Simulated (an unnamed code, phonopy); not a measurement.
# TlBr: gap against volume, fitted and tested on a withheld row

System: TlBr, 1 Tl and 1 Br in the cell, space group Pm-3m. From the study “TlBr (Pm-3m): a volume series of phonon spectra”.

Method: DFT PBE, scalar-relativistic, plane waves, PAW (unnamed code). Settings shared by all rows: cutoff 420 eV. Imaginary modes appear at V/V0 = 1, 1.015, 1.03 and 1.05, so too few stable volumes remain for a free-energy fit.

The table, with one value held back:

| volume (Å³/atom) | gap (eV) |
| --- | --- |
| 32.286 | 1.918 |
| 32.786 | 1.957 |
| 33.285 | ? |
| 33.784 | 2.029 |
| 34.283 | 2.062 |
| 34.949 | 2.103 |

**Question.** Fit the rows given and predict the gap at volume = 33.285 Å³/atom.

**Law.** While the same band edges bound the gap, it moves smoothly with the deformation; a parabola in u = ln(V/33.784) holds the slope and its change. In symbols, E_g = c0 + c1 u + c2 u², with gap in eV.

**Fit.** Least squares on 5 rows gives c0 = 2.02898, c1 = 2.29726 and c2 = -3.32817.

| volume (Å³/atom) | u | computed | fit | computed − fit |
| --- | --- | --- | --- | --- |
| 32.286 | -0.045354 | 1.918 | 1.9179 | 0.0001 |
| 32.786 | -0.029986 | 1.957 | 1.9571 | -0.0001 |
| 33.784 | 0 | 2.029 | 2.0290 | 0.0000 |
| 34.283 | 0.014662 | 2.062 | 2.0619 | 0.0001 |
| 34.949 | 0.033903 | 2.103 | 2.1030 | 0.0000 |

The slope at u = 0 is 2.3 eV per unit of ln V, the volume deformation potential of the gap.

**Prediction.** At volume = 33.285 Å³/atom, u = -0.01488, so the law predicts 1.9941 eV. The computed value is 1.994 eV, within one unit of its last digit of the prediction. The row lies between fitted rows, so this is an interpolation. The miss is of the size of the rounding of the printed values.

Measured cost of this study's runs, whether or not they are used above (unnamed code, PBE, TlBr, 2 atoms, cutoff 420 eV), all on 2 threads of Arm Neoverse V1, shared host:

| run | k-mesh | q-mesh | runs | wall time |
| --- | --- | --- | --- | --- |
| SCF | 4×4×4 | – | 1 | 1.1 s |
| cell relaxation | 8×8×8 | – | 2 | 3.5 to 6.2 s each |
| DFPT phonons | 8×8×8 | 4×4×4 | 6 | 4.3 to 4.7 min each |
| SCF | 8×8×8 | – | 5 | 1.2 to 3.1 s each |

[Hosts, paths, dates, database ids (printed as entryN), source tags and the programs' standing remarks are cut or masked in the printed files.]

[A step with changed settings may run another functional than the one named; its input shows which.]
